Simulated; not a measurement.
## Magnetic state of LaCrAsO from several starts

Does LaCrAsO prefer parallel or opposed moments?

Calculated with an electronic-structure code; PBE; plane-wave spin-polarised DFT, collinear, PAW, self-consistent single point; PAW set soft_1.

**1. The structure**

It takes space group P4/nmm (No. 129, tetragonal). The conventional cell has a = 4.041 Å, b = 4.041 Å, c = 8.986 Å, α = 90.00°, β = 90.00°, γ = 90.00°. La has 4 O at 2.36 Å nearest. Cr has 4 As at 2.49 Å nearest. Nearest to As lie 4 Cr at 2.49 Å. Nearest to O lie 4 La at 2.36 Å. Farther neighbours and most contacts between anions are not listed.

**2. Start 1: ferro ++**

The first start has every moment pointing the same way.

input.yaml

```yaml
crystal:
  lattice:
    - [4.0412, 0.0, 0.0]
    - [0.0, 4.0412, 0.0]
    - [0.0, 0.0, 8.9863]
  atoms:
    - { symbol: La, position: [0.5, 0.0, 0.1365] }
    - { symbol: La, position: [0.0, 0.5, 0.8635] }
    - { symbol: Cr, position: [0.0, 0.0, 0.5], spin: 2.5 }
    - { symbol: Cr, position: [0.5, 0.5, 0.5], spin: 2.5 }
    - { symbol: As, position: [0.5, 0.0, 0.6625] }
    - { symbol: As, position: [0.0, 0.5, 0.3375] }
    - { symbol: O, position: [0.0, 0.0, 0.0] }
    - { symbol: O, position: [0.5, 0.5, 0.0] }
magnetization:
  spin_polarized: true
kpoints:
  mp_grid: { grid: [8, 8, 4] }
hamiltonian:
  xc: pbe
  pseudopotentials: { kind: paw, paw: { folder: soft_1 } }
scf:
  occupations: { method: fermi_dirac, width: 0.05 }
  lower_state_search: "off"
checkpoint:
  write: ground.run
  compress: false
  write_wavefunctions: false
  write_every: 100000
```

Started as:

```bash
> dft run input.yaml --threads 8 --pin off --max-ram 15360MiB --backend cpu --events-out ev --progress --plain --runs-dir out
```

Numbers of over 12 decimals in the logs are rounded to 6 here.

The program printed:

```text
Engine: dft, x86_64-unknown-linux-gnu
Pseudopotentials: kind: paw
Pseudopotential: La, paw, valence charge 11, recommended cutoff 420 eV (normal), soft_1/La.paw
Pseudopotential: Cr, paw, valence charge 14, recommended cutoff 420 eV (normal), soft_1/Cr.paw
Pseudopotential: As, paw, valence charge 15, recommended cutoff 420 eV (normal), soft_1/As.paw
Pseudopotential: O, paw, valence charge 6, recommended cutoff 420 eV (normal), soft_1/O.paw
Functional definition: PBE
  parameter kappa = 0.804
  parameter beta = 0.066725
  exchange = pbe_x(kappa = kappa, mu = beta*pi^2/3)
  correlation = pbe_c(beta = beta)
Crystal: 8 atoms, lattice volume = 146.758 Å³
Basis set: ecut = 420 eV, 2887 PW (Γ)
Bands: 59, of which v1, the nominal top of the filled ones, is band 46 counted from 1 (45 counted from 0)
Symmetry: 16 space group operations
Space group: P4/nmm (ITA 129), of the structure as read, at distance tolerance 5.3e-5 Å
Magnetic group: BNS 129.411 (UNI 1071), of the structure as read, at distance tolerance 5.3e-5 Å
k-points: 45 of 256
Non-local potential: La, projectors of the file, l = 0: 3, l = 1: 2, l = 2: 2, l = 3: 3
Non-local potential: Cr, projectors of the file, l = 0: 3, l = 1: 2, l = 2: 3, l = 3: 1
Non-local potential: As, projectors of the file, l = 0: 2, l = 1: 2, l = 2: 3, l = 3: 1
Non-local potential: O, projectors of the file, l = 0: 2, l = 1: 2, l = 2: 1
PAW form: soft (Blöchl's): semilocal exchange-correlation on the pseudo side does not see the compensation charge
PAW one-centre angular grid: La, 590 points (default); XC on 64 Gauss nodes
PAW one-centre angular grid: Cr, 590 points (default); XC on 64 Gauss nodes
PAW one-centre angular grid: As, 590 points (default); XC on 64 Gauss nodes
PAW one-centre angular grid: O, 110 points (default); XC on 64 Gauss nodes
Initial density: superposition of atomic densities (chi_scale 0.1, normalization cell, long waves 38 % of neutral atoms (reshape's long-wave potential 1.38 eV rms, cloud 2.73 Å wide))
Starting moments: Σ|m| = 5 μB on 2 of 8 sites
Initial wavefunctions: pseudopotential atomic-orbital guess
Functional: x = pbe(κ = 0.804, μ = 0.219515), c = pbe(β = 0.066725)
SCF iter   1: F=—  HF=-30116.683398 eV  |F-HF|=—  |Δ(HF+E_count)|=         —  Δρ=6.68e-2 (↑6.06e-2 ↓6.68e-2)  dr2=6.63e1  dr2_m=8.27e-1  M=4.134 μB ∫|m|=4.522 μB  β_m=0.30  ethr=3.10e-3  ⟨swp⟩=6.3  Hψ=21018  notcnv=0
preconditioner: auto → Kerker (q_TF=auto, 2.524 Å⁻¹)  [metal: Δε(μ)=0.002 eV  Ē_g=9.095 eV  σ=0.050 eV  W_gap=0.01  n_scr=38 (ndim 8)  ℏωp=22.1 eV  f_vac=0.000  D(μ)=9.00/eV (n_scr^D=84)]
spin=Collinear: Kerker preconditioning applied to the charge; magnetization (m = ρ↑ − ρ↓) channel mixes plain (no charge-response kernel on spin).
SCF iter   2: F=—  HF=-30114.141393 eV  |F-HF|=—  |Δ(HF+E_count)|=    2.54e0  Δρ=4.04e-2 (↑4.04e-2 ↓2.04e-2)  dr2=8.44e0  dr2_m=5.05e-1  M=4.274 μB ∫|m|=4.611 μB  β_m=0.30  ethr=3.10e-3  ⟨swp⟩=4.1  Hψ=11231  notcnv=0  defer=373
SCF iter   3: F=—  HF=-30113.644704 eV  |F-HF|=—  |Δ(HF+E_count)|=   4.97e-1  Δρ=1.67e-2 (↑1.56e-2 ↓1.67e-2)  dr2=7.79e0  dr2_m=1.08e-1  M=4.443 μB ∫|m|=4.882 μB  β_m=1.00  ethr=3.10e-3  ⟨swp⟩=2.8  Hψ=8192  notcnv=0  defer=457
SCF iter   4: F=—  HF=-30113.171120 eV  |F-HF|=—  |Δ(HF+E_count)|=   4.74e-1  Δρ=1.02e-2 (↑1.02e-2 ↓8.00e-3)  dr2=4.76e0  dr2_m=1.15e-2  M=4.519 μB ∫|m|=5.086 μB  β_m=1.00  ethr=3.10e-3  ⟨swp⟩=2.6  Hψ=6499  notcnv=0  defer=457
SCF iter   5: F=—  HF=-30112.548874 eV  |F-HF|=—  |Δ(HF+E_count)|=   6.22e-1  Δρ=7.96e-3 (↑7.96e-3 ↓6.30e-3)  dr2=1.09e0  dr2_m=8.15e-3  M=4.613 μB ∫|m|=5.216 μB  β_m=1.00  ethr=3.10e-3  ⟨swp⟩=3.5  Hψ=8944  notcnv=0  defer=460
SCF iter   6: F=—  HF=-30112.456167 eV  |F-HF|=—  |Δ(HF+E_count)|=   9.27e-2  Δρ=4.77e-3 (↑4.77e-3 ↓4.13e-3)  dr2=4.86e-1  dr2_m=1.34e-3  M=4.660 μB ∫|m|=5.272 μB  β_m=1.00  ethr=1.19e-3  ⟨swp⟩=3.4  Hψ=6328  notcnv=0  defer=464
SCF iter   7: F=—  HF=-30112.325500 eV  |F-HF|=—  |Δ(HF+E_count)|=   1.31e-1  Δρ=4.18e-3 (↑4.18e-3 ↓3.69e-3)  dr2=8.73e-2  dr2_m=5.44e-4  M=4.670 μB ∫|m|=5.271 μB  β_m=0.30  ethr=5.28e-4  ⟨swp⟩=4.9  Hψ=9759  notcnv=0  defer=450
Mixer restart at iter 7: flushing history
spin-set hold released at iteration 7 (site moments contracting): the magnetisation degrees of freedom join the quasi-Newton model from the next iteration; the mixer history was flushed
SCF iter   8: F=—  HF=-30112.333048 eV  |F-HF|=—  |Δ(HF+E_count)|=   7.55e-3  Δρ=2.48e-3 (↑2.48e-3 ↓2.45e-3)  dr2=3.89e-2  dr2_m=2.25e-4  M=4.685 μB ∫|m|=5.292 μB  β_m=0.53  ethr=9.49e-5  ⟨swp⟩=2.6  Hψ=6516  notcnv=0  defer=431
SCF iter   9: F=—  HF=-30112.345702 eV  |F-HF|=—  |Δ(HF+E_count)|=   1.27e-2  Δρ=1.80e-3 (↑1.80e-3 ↓1.40e-3)  dr2=2.40e-2  dr2_m=1.41e-4  M=4.689 μB ∫|m|=5.294 μB  β_m=0.55  ethr=4.23e-5  ⟨swp⟩=2.9  Hψ=8532  notcnv=0  defer=431
SCF iter  10: F=—  HF=-30112.344922 eV  |F-HF|=—  |Δ(HF+E_count)|=   7.80e-4  Δρ=9.46e-4 (↑9.46e-4 ↓5.58e-4)  dr2=4.46e-3  dr2_m=1.48e-4  M=4.705 μB ∫|m|=5.320 μB  β_m=0.57  ethr=2.61e-5  ⟨swp⟩=2.2  Hψ=6323  notcnv=0  defer=431
SCF iter  11: F=—  HF=-30112.344502 eV  |F-HF|=—  |Δ(HF+E_count)|=   4.20e-4  Δρ=2.75e-4 (↑2.75e-4 ↓2.58e-4)  dr2=9.65e-4  dr2_m=6.44e-6  M=4.705 μB ∫|m|=5.319 μB  β_m=0.78  ethr=4.84e-6  ⟨swp⟩=2.9  Hψ=7709  notcnv=0  defer=431
SCF iter  12: F=—  HF=-30112.344576 eV  |F-HF|=—  |Δ(HF+E_count)|=   7.39e-5  Δρ=1.06e-4 (↑1.06e-4 ↓9.45e-5)  dr2=1.63e-4  dr2_m=3.76e-7  M=4.706 μB ∫|m|=5.321 μB  β_m=0.85  ethr=1.05e-6  ⟨swp⟩=2.0  Hψ=7326  notcnv=0  defer=431
SCF iter  13: F=—  HF=-30112.344566 eV  |F-HF|=—  |Δ(HF+E_count)|=   1.06e-5  Δρ=5.95e-5 (↑5.93e-5 ↓5.95e-5)  dr2=4.71e-5  dr2_m=5.06e-8  M=4.706 μB ∫|m|=5.321 μB  β_m=0.76  ethr=1.77e-7  ⟨swp⟩=2.0  Hψ=8134  notcnv=0  defer=431
SCF iter  14: F=—  HF=-30112.344562 eV  |F-HF|=—  |Δ(HF+E_count)|=   3.43e-6  Δρ=3.06e-5 (↑3.06e-5 ↓2.93e-5)  dr2=3.30e-5  dr2_m=1.86e-8  M=4.706 μB ∫|m|=5.321 μB  β_m=0.79  ethr=5.12e-8  ⟨swp⟩=2.0  Hψ=8265  notcnv=0  defer=431
SCF iter  15: F=—  HF=-30112.344558 eV  |F-HF|=—  |Δ(HF+E_count)|=   3.80e-6  Δρ=3.22e-5 (↑3.22e-5 ↓1.35e-5)  dr2=1.12e-5  dr2_m=1.46e-7  M=4.705 μB ∫|m|=5.321 μB  β_m=0.75  ethr=3.59e-8  ⟨swp⟩=2.0  Hψ=5531  notcnv=0  defer=431
SCF iter  16: F=—  HF=-30112.344557 eV  |F-HF|=—  |Δ(HF+E_count)|=   1.14e-6  Δρ=1.43e-5 (↑1.43e-5 ↓6.04e-6)  dr2=1.11e-6  dr2_m=5.51e-8  M=4.705 μB ∫|m|=5.320 μB  β_m=0.87  ethr=1.22e-8  ⟨swp⟩=2.0  Hψ=5365  notcnv=0  defer=431
SCF iter  17: F=-30112.344557 eV  HF=-30112.344557 eV  |F-HF|=1.60e-8  |Δ(HF+E_count)|=   8.86e-8  Δρ=3.55e-6 (↑2.65e-6 ↓3.55e-6)  dr2=5.74e-8  dr2_m=2.12e-9  M=4.705 μB ∫|m|=5.320 μB  ethr=1.09e-10  ⟨swp⟩=2.0  Hψ=14284  notcnv=0
SCF 1 converged in 17 iterations: F = -30112.344557 eV  dr2 = 5.74e-8
  greatest PAW one-centre occupation: 1.000 electrons in one spin orbital (limit 2), on the Cr atom at site 3 (counted from 0), in its partial waves of l = 0
SCF converged after 17 iterations
Magnetization: 4.7054 μB (48.3527 up, 43.6473 down)
Absolute magnetization: 5.3205 μB (∫|ρ↑−ρ↓|, with the PAW one-centre terms)
Spin contamination: 0.1667 ħ² per cell (⟨S²⟩ above its minimum at these occupations)
Per-site moments (μB) at R_I (Å): [(-0.00258801, 0.975058), (-0.00258801, 0.975058), (2.189905, 1.028377), (2.189905, 1.028377), (-0.082868, 1.028377), (-0.082868, 1.028377), (0.000715915, 0.975058), (0.000715915, 0.975058)]
Free energy (F): -30112.344557 eV
Harris-Foulkes:  -30112.344557 eV  (|F-HF|=1.60e-8)
Internal energy: -30112.313169 eV  (E = F + TS)
E sigma→0 (E₀):  -30112.328863 eV
Entropy (-TS):   -0.031388 eV (-3.924 meV/atom)
Fermi energy:    12.317898 eV
--- Per-component energies (eV) ---
  E_band       = -903.553587
  E_kinetic    = 1513.661286
  E_local      = -9756.660554  (includes V_loc(G=0)·N_el)
  E_nonlocal   = -414.116898
  E_hartree    = 4839.705016
  E_xc         = -803.046077
  E_vxc        = -917.173939  (∫ρ·V_xc dr)
  E_paw        = -17630.639701  (= ΣΔE_a)
  E_vpaw       = -1008.680513  (= ΣTr[D̂ρ^β])
  E_aug_tail   = 0.002917  (compensation charges beyond the density's cutoff)
  E_ewald      = -7861.219160
  E_smearing   = -0.031388  (= −TS)
  E_closure    = 0.000000  (closes the sum)
  Σ components = -30112.344557   (vs F -30112.344557, Δ=0.00e0)
```

Run time: 12 s. Hardware: 8 threads of Intel Xeon at 2.80GHz (Skylake/Cascade Lake), shared host; peak memory 1.1 GiB.

Site moment by atom:

| atom | site moment (μB) |
| --- | --- |
| La1 | 0.00 |
| La2 | 0.00 |
| Cr3 | 2.19 |
| Cr4 | 2.19 |
| As5 | -0.08 |
| As6 | -0.08 |
| O7 | 0.00 |
| O8 | 0.00 |

The run ends ferromagnetic, with moments up to 2.19 μB.

**3. Start 2: antiferro +−**

Opposed moments come next; the k mesh has the same density, so that energies compare.

Edit input.yaml of step 2 so:

```diff
@@ -9,3 +9,3 @@
     - { symbol: Cr, position: [0.0, 0.0, 0.5], spin: 2.5 }
-    - { symbol: Cr, position: [0.5, 0.5, 0.5], spin: 2.5 }
+    - { symbol: Cr, position: [0.5, 0.5, 0.5], spin: -2.5 }
     - { symbol: As, position: [0.5, 0.0, 0.6625] }
```

The program printed:

```text
[...]
Crystal: 8 atoms, lattice volume = 146.758 Å³
Basis set: ecut = 420 eV, 2887 PW (Γ)
Bands: 59, of which v1, the nominal top of the filled ones, is band 46 counted from 1 (45 counted from 0)
Symmetry: 8 space group operations
[...]
k-points: 45 of 256 (time reversal used)
[...]
Starting moments: Σ|m| = 5 μB on 2 of 8 sites
Starting magnetic order: antiferromagnet; an inversion exchanges its spin sublattices: spin-degenerate at every k-point
[...]
SCF iter   1: F=—  HF=-30116.897968 eV  |F-HF|=—  |Δ(HF+E_count)|=         —  Δρ=6.35e-2 (↑6.35e-2 ↓6.35e-2)  dr2=7.48e1  dr2_m=3.03e-1  M=0.000 μB ∫|m|=5.201 μB  β_m=1.00  ethr=3.10e-3  ⟨swp⟩=6.2  Hψ=20777  notcnv=0  defer=4
[...]
SCF iter  20: F=-30112.590015 eV  HF=-30112.590015 eV  |F-HF|=6.29e-8  |Δ(HF+E_count)|=   8.85e-9  Δρ=4.04e-6 (↑1.85e-6 ↓4.04e-6)  dr2=7.23e-8  dr2_m=2.42e-9  M=-0.000 μB ∫|m|=5.842 μB  ethr=1.09e-10  ⟨swp⟩=2.7  Hψ=9913  notcnv=0
SCF 1 converged in 20 iterations: F = -30112.590015 eV  dr2 = 7.23e-8
[...]
SCF converged after 20 iterations
Magnetization: -0.0000 μB (46.0000 up, 46.0000 down)
Absolute magnetization: 5.8518 μB (∫|ρ↑−ρ↓|, with the PAW one-centre terms)
[...]
Per-site moments (μB) at R_I (Å): [(-1.538107493650815e-7, 0.975058), (-1.5381074921781954e-7, 0.975058), (2.425657, 1.028377), (-2.425690, 1.028377), (-1.3952918914729948e-6, 1.028377), (-1.3952918915540374e-6, 1.028377), (-0.00790485, 0.975058), (0.00790481, 0.975058)]
Free energy (F): -30112.590015 eV
[...]
Internal energy: -30112.557141 eV  (E = F + TS)
E sigma→0 (E₀):  -30112.573578 eV
Entropy (-TS):   -0.032874 eV (-4.109 meV/atom)
Fermi energy:    12.037976 eV
[...]
```

Wall time 14 s (8 threads); peak memory 1 GiB.

Site moment by atom:

```
atom  site moment (μB)
 La1              0.00
 La2              0.00
 Cr3              2.43
 Cr4             -2.43
 As5              0.00
 As6              0.00
  O7             -0.01
  O8              0.01
```

The run ends antiferromagnetic, with moments up to 2.43 μB, 30.7 meV an atom below the first run in free energy.

**4. Ranking**

Lowest of the starts tried; no proof of the ground state. Ranking, by row:

```
 typed order        final state  order kept  energy over the lowest (meV an atom)  energy (meV a magnetic atom)  largest moment (μB)  net moment (μB a cell)  atoms
antiferro +-  antiferromagnetic         yes                                     0                             0                2.426                       0      8
    ferro ++      ferromagnetic         yes                                 30.68                         122.7                 2.19                   4.705      8
```

**5. What came out**

```
lowest state found                : antiferromagnetic (typed antiferro +−)
largest site moment in that state : 2.43 μB
net moment a cell in that state   : 0 μB
next state                        : ferromagnetic, 123 meV a magnetic atom higher
```

What this shows: Of the runs that finished, the antiferromagnetic state from the start «antiferro +−» lies lowest, with moments up to 2.43 μB, 123 meV a magnetic atom below the next, a ferromagnetic state. A coupling run on the lowest state with moments reads a negative rotation (-0.84 meV a cell at q = (0.00, 0.00, -0.50) of its cell, a point of a coarse mesh), so another order, collinear or not, may lie lower; for orders in the ranking the self-consistent energies outweigh this reading.

Caveats: Only free energies at a smearing of 0.05 eV are compared; with states at the Fermi level the differences shift at zero width. Only 2 distinct collinear end states were compared; further patterns, canted and longer-period orders are not in the ranking. The cell is a database entry; whether it is the phase that this substance takes at low temperature was not checked, so the results belong to this structure alone. The program's own search for lower states was off in the run that this rests on. This state has no gap, for one spin at least. Whether the real crystal is a metal was not checked: correlation or a distortion that this level or cell lacks can open a gap in such compounds.

[Logs and program files are shortened in this print: banners, set-up blocks, solver, clock and traceback lines can be left out without a mark of their own.]

[Logs are printed without paths, hosts, clocks, repeated set-up lines and the standing remarks that a program may print on its own settings, such as how far it seeks lower states.]

[Hosts, paths, dates, database ids (printed as entryN), source tags and the programs' standing remarks are cut or masked in the printed files.]

[Where a cell is said to come from a database of computed structures, the database is the Materials Project.]
